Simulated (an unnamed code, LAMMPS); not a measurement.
# Hybrid functionals on glassy 68TiO2-32SiO2 (mol %) (84 atoms)

What does exact exchange change in glassy 68TiO2-32SiO2 (mol %) (84 atoms)?

Calculated with the unnamed code; Kohn-Sham DFT, PBE, PAW (set soft_2), plane waves.

**1. Starting point**

The cell holds 84 atoms: 19 Ti, 9 Si and 56 O. Its edges and angles: a = 10.481 Å, b = 10.481 Å, c = 10.481 Å, α = 90.0°, β = 90.0°, γ = 90.0°. 84 atoms (19 Ti, 9 Si, 56 O) placed at random at 3.07 g/cm³, melted at 4000 K for 10 ps at fixed volume with the Morse and Coulomb pair potential with partial charges (Pedone, Malavasi, Menziani, Cormack and Segre, J. Phys. Chem. B 110, 11780 (2006)). Quenched from 4000 K to 300 K at 10 K/ps and fixed volume, held 10 ps at zero pressure.

Limits known from the start: The quench rate of 10 K/ps is orders of magnitude faster than experiment, which tends to freeze in extra defects. The starting topology of bonds comes from the classical model, and needn't be the one that DFT or experiment would give. Only the Γ point is sampled, in a cell whose shortest periodic width is 10 Å.

**2. How the cell was made**

A classical potential makes the cell.

This step: classical MD, Morse and Coulomb pair potential with partial charges (Pedone, Malavasi, Menziani, Cormack and Segre, J. Phys. Chem. B 110, 11780 (2006)) (LAMMPS 22 Jul 2025 - Update 4).

Contents of in.lmp:

```
# melt-quench of Ti19Si9O56
units metal
atom_style charge
boundary p p p
region box block 0 10.3641 0 10.3641 0 10.3641
create_box 3 box
mass 1 47.8670   # Ti
mass 2 28.0850   # Si
mass 3 15.9990   # O
create_atoms 1 random 19 290670 NULL overlap 1.5 maxtry 2000
create_atoms 2 random 9 290677 NULL overlap 1.5 maxtry 2000
create_atoms 3 random 56 290684 NULL overlap 1.5 maxtry 2000
pair_style hybrid/overlay pedone 5.5 coul/long 8.0
pair_coeff * * coul/long
pair_coeff 1 3 pedone 0.024235 2.254703 2.708943 1   # Ti-O
pair_coeff 2 3 pedone 0.340554 2.006700 2.100000 1   # Si-O
pair_coeff 3 3 pedone 0.042395 1.379316 3.618701 22   # O-O
set type 1 charge 2.4
set type 2 charge 2.4
set type 3 charge -1.2
kspace_style pppm 1.0e-4
neigh_modify delay 0 every 1 check yes
thermo_style custom step time temp pe press density
thermo_modify norm yes
timestep 0.002
thermo 100
min_style cg
minimize 1e-4 1e-4 200 2000
reset_timestep 0
velocity all create 4000 290671 mom yes dist gaussian
fix lim all nve/limit 0.05
fix lan all langevin 4000 4000 0.2 290672 zero yes
thermo 500
run 1000 post no
# [... 7 lines left out ...]
fix md all nvt temp 4000 300 0.2
run 185000 post no
unfix md
thermo 1666
fix md all npt temp 300 300 0.2 iso 0 0 2
run 5000 post no
unfix md
write_dump all custom glass.dump id type xs ys zs modify sort id
```

Command:

```
$ lmp -in in.lmp -log none -nocite
```

Numbers of over 12 decimals in the logs are rounded to 6 here.

Log:

```text
LAMMPS (22 Jul 2025 - Update 4)
Created orthogonal box = (0 0 0) to (10.3641 10.3641 10.3641)
Created 19 atoms
Created 9 atoms
Created 56 atoms
PPPM initialization ...
  G vector (1/distance) = 0.38702698
  grid = 12 12 12
  estimated relative force accuracy = 5.4300402e-05
   Step          Time           Temp          PotEng         Press         Density
         0   0              0             -2.7145736      721788.31      3.0699977
        75   0.15           0             -16.080855      44021.147      3.0699977
Minimization stats:
  Stopping criterion = energy tolerance
  Energy initial, next-to-last, final =
     -2.71457363673512  -16.0793485551572  -16.0808553609472
  Force two-norm initial, final = 282.40925 2.4550665
  Iterations, force evaluations = 75 95
   Step          Time           Temp          PotEng         Press         Density
         0   0              4000          -16.080855      85195.524      3.0699977
       500   1              1901.0415     -15.927084      53281.404      3.0699977
      1000   2              2104.889      -15.91654       31185.873      3.0699977
   Step          Time           Temp          PotEng         Press         Density
      1000   2              2104.889      -15.91654       31185.873      3.0699977
      1666   3.332          4194.6084     -15.455725      88083.924      3.0699977
      2499   4.998          4592.0651     -15.569646      52097.412      3.0699977
      3332   6.664          4119.081      -15.51217       66379.554      3.0699977
      4165   8.33           4113.0942     -15.565558      97501.244      3.0699977
      4998   9.996          3898.1212     -15.550588      51509.514      3.0699977
      5831   11.662         3592.2055     -15.581035      50430.363      3.0699977
[... 1 line left out ...]
   Step          Time           Temp          PotEng         Press         Density
[... 12 lines left out ...]
   Step          Time           Temp          PotEng         Press         Density
[... 1 line left out ...]
    191590   383.18         315.33003     -16.244018     -828.63036      3.0164197
    193256   386.512        294.53092     -16.246911      14435.284      3.006447
    194922   389.844        301.90509     -16.247855      1036.878       2.97534
    196000   392            394.64005     -16.247224      10409.266      2.9685733
```

**3. Plane-wave single point**

The first run fixes the reference, at a cutoff of 420 eV.

Contents of input.yaml:

```yaml
crystal:
  lattice:
    - [10.48081, 0.0, 0.0]
    - [0.0, 10.48081, 0.0]
    - [0.0, 0.0, 10.48081]
  atoms:
    - { symbol: Ti, position: [0.32624, 0.82516, 0.90412] }
    - { symbol: Ti, position: [0.69018, 0.02924, 0.10551] }
    - { symbol: Ti, position: [0.65011, 0.93212, 0.42322] }
    - { symbol: Ti, position: [0.6892, 0.67086, 0.57249] }
    - { symbol: Ti, position: [0.3782, 0.66264, 0.19406] }
    - { symbol: Ti, position: [0.0516, 0.42382, 0.32926] }
    - { symbol: Ti, position: [0.9964, 0.12947, 0.03487] }
    - { symbol: Ti, position: [0.20288, 0.1391, 0.3083] }
    - { symbol: Ti, position: [0.73782, 0.36954, 0.22757] }
    - { symbol: Ti, position: [0.37264, 0.95776, 0.52708] }
    - { symbol: Ti, position: [0.38439, 0.12062, 0.03385] }
    - { symbol: Ti, position: [0.22527, 0.6825, 0.63779] }
    - { symbol: Ti, position: [0.43602, 0.44709, 0.56699] }
    - { symbol: Ti, position: [0.63367, 0.90429, 0.80844] }
    - { symbol: Ti, position: [0.89204, 0.68894, 0.01567] }
    - { symbol: Ti, position: [0.07298, 0.75383, 0.28374] }
    - { symbol: Ti, position: [0.03169, 0.23353, 0.58454] }
    - { symbol: Ti, position: [0.66912, 0.45453, 0.90482] }
    - { symbol: Ti, position: [0.34938, 0.52946, 0.89679] }
    - { symbol: Si, position: [0.30499, 0.38547, 0.16701] }
    - { symbol: Si, position: [0.95849, 0.51453, 0.64358] }
    - { symbol: Si, position: [0.5753, 0.22864, 0.44543] }
    - { symbol: Si, position: [0.0216, 0.89985, 0.82534] }
    - { symbol: Si, position: [0.95283, 0.95401, 0.52386] }
    - { symbol: Si, position: [0.31852, 0.2041, 0.73338] }
    - { symbol: Si, position: [0.04626, 0.42606, 0.92101] }
    - { symbol: Si, position: [0.73038, 0.20748, 0.70921] }
    - { symbol: Si, position: [0.68334, 0.66772, 0.26139] }
    - { symbol: O, position: [0.69306, 0.40638, 0.06833] }
    - { symbol: O, position: [0.37594, 0.50466, 0.24509] }
    - { symbol: O, position: [0.50968, 0.86248, 0.50563] }
    - { symbol: O, position: [0.87564, 0.20223, 0.66797] }
    - { symbol: O, position: [0.82989, 0.57068, 0.60627] }
    - { symbol: O, position: [0.35401, 0.67323, 0.01553] }
    - { symbol: O, position: [0.02194, 0.08778, 0.48954] }
    - { symbol: O, position: [0.55268, 0.08276, 0.45561] }
    - { symbol: O, position: [0.78282, 0.69331, 0.15306] }
    - { symbol: O, position: [0.15585, 0.28228, 0.39082] }
    - { symbol: O, position: [0.32119, 0.66758, 0.78668] }
    - { symbol: O, position: [0.51999, 0.51532, 0.86275] }
    - { symbol: O, position: [0.54937, 0.12579, 0.0669] }
    - { symbol: O, position: [0.32824, 0.95642, 0.02858] }
    - { symbol: O, position: [0.46367, 0.8819, 0.81872] }
    - { symbol: O, position: [0.6811, 0.92588, 0.97272] }
    - { symbol: O, position: [0.16724, 0.21825, 0.68744] }
    - { symbol: O, position: [0.16337, 0.41458, 0.19368] }
    - { symbol: O, position: [0.89844, 0.35072, 0.27421] }
    - { symbol: O, position: [0.53898, 0.70694, 0.22418] }
    - { symbol: O, position: [0.68582, 0.79214, 0.69332] }
    - { symbol: O, position: [0.68944, 0.51886, 0.29422] }
    - { symbol: O, position: [0.19066, 0.45883, 0.87768] }
    - { symbol: O, position: [0.3674, 0.41721, 0.03587] }
    - { symbol: O, position: [0.34266, 0.17151, 0.88096] }
    - { symbol: O, position: [0.77102, 0.59408, 0.90163] }
    - { symbol: O, position: [0.65484, 0.26247, 0.57374] }
    - { symbol: O, position: [0.98618, 0.91173, 0.66896] }
    - { symbol: O, position: [0.00415, 0.02971, 0.8991] }
    - { symbol: O, position: [0.67014, 0.07045, 0.75236] }
    - { symbol: O, position: [0.70528, 0.73574, 0.40987] }
    - { symbol: O, position: [0.65493, 0.25501, 0.31911] }
    - { symbol: O, position: [0.24616, 0.74064, 0.25456] }
    - { symbol: O, position: [0.0366, 0.59069, 0.33736] }
    - { symbol: O, position: [0.39028, 0.33314, 0.69188] }
    - { symbol: O, position: [0.01096, 0.85, 0.40863] }
    - { symbol: O, position: [0.3057, 0.55414, 0.56532] }
    - { symbol: O, position: [0.9711, 0.43461, 0.77784] }
    - { symbol: O, position: [0.26287, 0.8342, 0.57341] }
    - { symbol: O, position: [0.56485, 0.55808, 0.55984] }
    - { symbol: O, position: [0.45916, 0.3254, 0.44821] }
    - { symbol: O, position: [0.99635, 0.40243, 0.53584] }
    - { symbol: O, position: [0.00706, 0.77195, 0.13064] }
    - { symbol: O, position: [0.32062, 0.22842, 0.18807] }
    - { symbol: O, position: [0.36368, 0.08039, 0.64839] }
    - { symbol: O, position: [0.93814, 0.7975, 0.89115] }
    - { symbol: O, position: [0.80141, 0.96676, 0.49794] }
    - { symbol: O, position: [0.83208, 0.11855, 0.09153] }
    - { symbol: O, position: [0.0236, 0.28333, 0.97887] }
    - { symbol: O, position: [0.66675, 0.95507, 0.25644] }
    - { symbol: O, position: [0.28494, 0.03396, 0.39209] }
    - { symbol: O, position: [0.0735, 0.62162, 0.64482] }
    - { symbol: O, position: [0.09915, 0.10805, 0.17151] }
    - { symbol: O, position: [0.70817, 0.31911, 0.81012] }
    - { symbol: O, position: [0.17284, 0.86344, 0.83883] }
    - { symbol: O, position: [0.98486, 0.53747, 0.00354] }
kpoints:
  mp_grid: { grid: [1, 1, 1] }
hamiltonian:
  xc: pbe
scf:
  occupations: { method: gaussian, width: 0.025 }
output:
  forces: true
  stress: true
  populations: true
  dos:
    method: { smearing: { sigma: 0.08 } }
    de: 0.1
    projected: { site_lists: { O: [O], Si: [Si], Ti: [Ti] } }
  eigenvalues: true
  write_density: true
  write_potential: true
  volumetric_format: npy
```

Command:

```
$ dft run input.yaml --threads 4 --pin off --max-ram 8192MiB --backend cpu --events-out ev --progress --plain --runs-dir out
```

Log:

```text
Engine: dft, x86_64-unknown-linux-gnu
Pseudopotentials: kind: paw
Pseudopotential: Ti, paw, valence charge 12, recommended cutoff 420 eV (normal), Ti.paw
Pseudopotential: Si, paw, valence charge 4, recommended cutoff 420 eV (normal), Si.paw
Pseudopotential: O, paw, valence charge 6, recommended cutoff 420 eV (normal), O.paw
[... 5 lines on functional and potentials left out ...]
Crystal: 84 atoms, lattice volume = 1151.290 Å³
Basis set: ecut = 420 eV, 22575 PW (Γ), exchange–correlation on 144×144×144 points (8 copies of the dense FFT grid, shifted against one another)
Bands: 384, of which v1, the nominal top of the filled ones, is band 300 counted from 1 (299 counted from 0)
Symmetry: 1 space group operations
Space group: P1 (ITA 1), of the structure as read, at distance tolerance 1.0e-4 Å
k-points: 1
[... 7 lines on functional and potentials left out ...]
Initial density: superposition of atomic densities (neutral atoms: chi_scale 0, normalization atom), corrected by the library's trained network
Initial wavefunctions: pseudopotential atomic-orbital guess
Functional: x = pbe(κ = 0.804, μ = 0.219515), c = pbe(β = 0.066725)
SCF iter   1: F=—  HF=-85089.454853 eV  |F-HF|=—  |Δ(HF+E_count)|=         —  Δρ=4.02e-3  dr2=2.09e-1  ethr=1.77e-3  ⟨swp⟩=6.0  Hψ=1458  notcnv=0  defer=50
preconditioner: auto → Resta (q_TF=auto, 2.447 Å⁻¹)  ε∞=5.5  [insulator: Δε(μ)=2.342 eV  Ē_g=10.897 eV  σ=0.025 eV  W_gap=1.00  n_scr=256 (ndim 8)  ℏωp=23.2 eV  f_vac=0.152  D(μ)=0.00/eV (n_scr^D=0)  ε∞_Penn≈5.5]
SCF iter   2: F=—  HF=-85089.438640 eV  |F-HF|=—  |Δ(HF+E_count)|=   1.62e-2  Δρ=2.07e-3  dr2=4.64e-2  ethr=3.48e-5  ⟨swp⟩=2.0  Hψ=587  notcnv=0  defer=78
SCF iter   3: F=—  HF=-85089.437760 eV  |F-HF|=—  |Δ(HF+E_count)|=   8.80e-4  Δρ=1.05e-3  dr2=1.89e-2  ethr=7.74e-6  ⟨swp⟩=3.0  Hψ=484  notcnv=0  defer=78
SCF iter   4: F=—  HF=-85089.437115 eV  |F-HF|=—  |Δ(HF+E_count)|=   6.46e-4  Δρ=5.63e-4  dr2=5.08e-3  ethr=3.15e-6  ⟨swp⟩=2.0  Hψ=571  notcnv=0  defer=78
SCF iter   5: F=—  HF=-85089.436492 eV  |F-HF|=—  |Δ(HF+E_count)|=   6.23e-4  Δρ=2.44e-4  dr2=8.92e-4  ethr=8.46e-7  ⟨swp⟩=2.0  Hψ=485  notcnv=0  defer=78
SCF iter   6: F=—  HF=-85089.436552 eV  |F-HF|=—  |Δ(HF+E_count)|=   6.01e-5  Δρ=1.46e-4  dr2=2.84e-4  ethr=1.49e-7  ⟨swp⟩=2.0  Hψ=482  notcnv=0  defer=78
SCF iter   7: F=—  HF=-85089.436585 eV  |F-HF|=—  |Δ(HF+E_count)|=   3.36e-5  Δρ=5.94e-5  dr2=4.36e-5  ethr=4.74e-8  ⟨swp⟩=2.0  Hψ=493  notcnv=0  defer=78
SCF iter   8: F=—  HF=-85089.438441 eV  |F-HF|=—  |Δ(HF+E_count)|=   1.86e-3  Δρ=2.93e-5  dr2=1.13e-5  ethr=7.26e-9  ⟨swp⟩=2.0  Hψ=666  notcnv=0  defer=78
SCF iter   9: F=—  HF=-85089.438446 eV  |F-HF|=—  |Δ(HF+E_count)|=   4.99e-6  Δρ=1.39e-5  dr2=2.64e-6  ethr=1.89e-9  ⟨swp⟩=2.0  Hψ=485  notcnv=0  defer=78
SCF iter  10: F=—  HF=-85089.438448 eV  |F-HF|=—  |Δ(HF+E_count)|=   1.39e-6  Δρ=7.76e-6  dr2=8.39e-7  ethr=4.40e-10  ⟨swp⟩=2.0  Hψ=495  notcnv=0  defer=78
SCF iter  11: F=—  HF=-85089.438448 eV  |F-HF|=—  |Δ(HF+E_count)|=   3.10e-7  Δρ=2.89e-6  dr2=1.15e-7  ethr=1.40e-10  ⟨swp⟩=2.0  Hψ=485  notcnv=0  defer=78
SCF iter  12: F=-85089.438448 eV  HF=-85089.438448 eV  |F-HF|=7.01e-9  |Δ(HF+E_count)|=   8.55e-8  Δρ=1.82e-6  dr2=4.45e-8  ethr=1.67e-11  ⟨swp⟩=13.0  Hψ=2671  notcnv=0
SCF 1 converged in 12 iterations: F = -85089.438448 eV  dr2 = 4.45e-8
  greatest PAW one-centre occupation: 0.999 electrons in one spin orbital (limit 2), on the Ti atom at site 14 (counted from 0), in its partial waves of l = 0
SCF converged after 12 iterations
Free energy (F): -85089.438448 eV
Harris-Foulkes:  -85089.438448 eV  (|F-HF|=7.01e-9)
Internal energy: -85089.438448 eV  (E = F + TS)
E sigma→0 (E₀):  -85089.438448 eV
Fermi energy:    5.812888 eV
--- Per-component energies (eV) ---
  E_band       = -6147.488291
  E_kinetic    = 15504.100941
  E_local      = -51600.407301  (includes V_loc(G=0)·N_el)
  E_nonlocal   = 2978.429201
  E_hartree    = 20131.630827
  E_xc         = -6510.903935
  E_vxc        = -8047.678105  (∫ρ·V_xc dr)
  E_paw        = -33364.089968  (= ΣΔE_a)
  E_vpaw       = -5245.339743  (= ΣTr[D̂ρ^β])
  E_aug_tail   = 0.141718  (compensation charges beyond the density's cutoff)
  E_ewald      = -32228.339930
  E_smearing   = -0.000000  (= −TS)
  E_closure    = 0.000000  (closes the sum)
  Σ components = -85089.438448   (vs F -85089.438448, Δ=0.00e0)
--- Forces (eV/Å), atoms counted from 1 ---
  atom   1  Ti     0.10221351    -0.47908994     0.69555036
  atom   2  Ti    -0.75161716     0.57905609    -0.55014281
  atom   3  Ti    -0.05875251     0.71138631     0.55842815
  atom   4  Ti     0.80686989    -1.00110903     0.25217456
  atom   5  Ti     0.57447421    -0.13357120    -1.21848498
  atom   6  Ti    -1.43386949    -1.55930755    -0.24126664
  atom   7  Ti    -0.71238684    -0.12716142     1.34834204
  atom   8  Ti    -2.54920362     3.67889481    -2.07740974
  atom   9  Ti    -0.18218615     1.13116930    -0.50850688
  atom  10  Ti    -0.47877521     1.20436698     0.54324588
  atom  11  Ti    -0.36196979    -0.71515596     1.91474311
  atom  12  Ti     1.80852973     0.39434812     1.27347895
  atom  13  Ti     0.02231112    -1.29617818     0.24032088
  atom  14  Ti    -0.25272350     2.52340122    -0.11171486
[...]
atom  83  O     -0.19074726    -0.07345801    -0.62142511
  atom  84  O      0.12564870     0.75623723     1.32980184
  max |Σ_I F_I| component: 6.80e-5 eV/Å
--- Stress (GPa, compression-positive) ---
        9.608135      -0.636829      -0.881036
       -0.636828       8.042366      -0.758760
       -0.881036      -0.758760       6.453142
  P = ⅓ Tr σ = 8.0345 GPa (80.345 kbar)
--- Band table (eV) ---
  k-point 0: bands = ["-52.3935", "-52.3884", "-52.2987", "-52.2709", [... 368 levels ...], "9.9690", "9.9997", "10.0236", "10.0662", "10.1911", "10.2520", "10.3142", "10.3925", "10.4322", "10.5167", "10.5246", "10.5793"]
--- Löwdin populations: 84 sites ---
  site symbol       q [e]
     0     Ti     10.6244
     1     Ti     10.6702
     2     Ti     10.6320
[...]
83      O      6.7185
  spilling = 0.005939 (of n_electrons = 600.000000)
```

Wall time 11 s (4 threads of Intel Xeon Platinum 8488C (Sapphire Rapids), shared host); peak memory 1.6 GiB.

Numbers from this run:

* free energy: -85089.4384 eV
* free energy per atom: -1012.9695 eV/atom
* SCF cycles: 12
* pressure: 8.035 GPa
* r.m.s. force component: 1.13 eV/Å
* longest force: 4.934 eV/Å
* Fermi energy: 5.813 eV
* gap (highest filled to lowest empty level): 2.197 eV
* spilling of the projection: 0.005939

The r.m.s. force component of 1.1 eV/Å and the pressure of 8.0 GPa set the scale for the differences below.

(Continued in part 2 of 3.)

[Logs are printed without paths, hosts, clocks, repeated set-up lines and the standing remarks that a program may print on its own settings, such as how far it seeks lower states.]

[Hosts, paths, dates, database ids (printed as entryN), source tags and the programs' standing remarks are cut or masked in the printed files.]
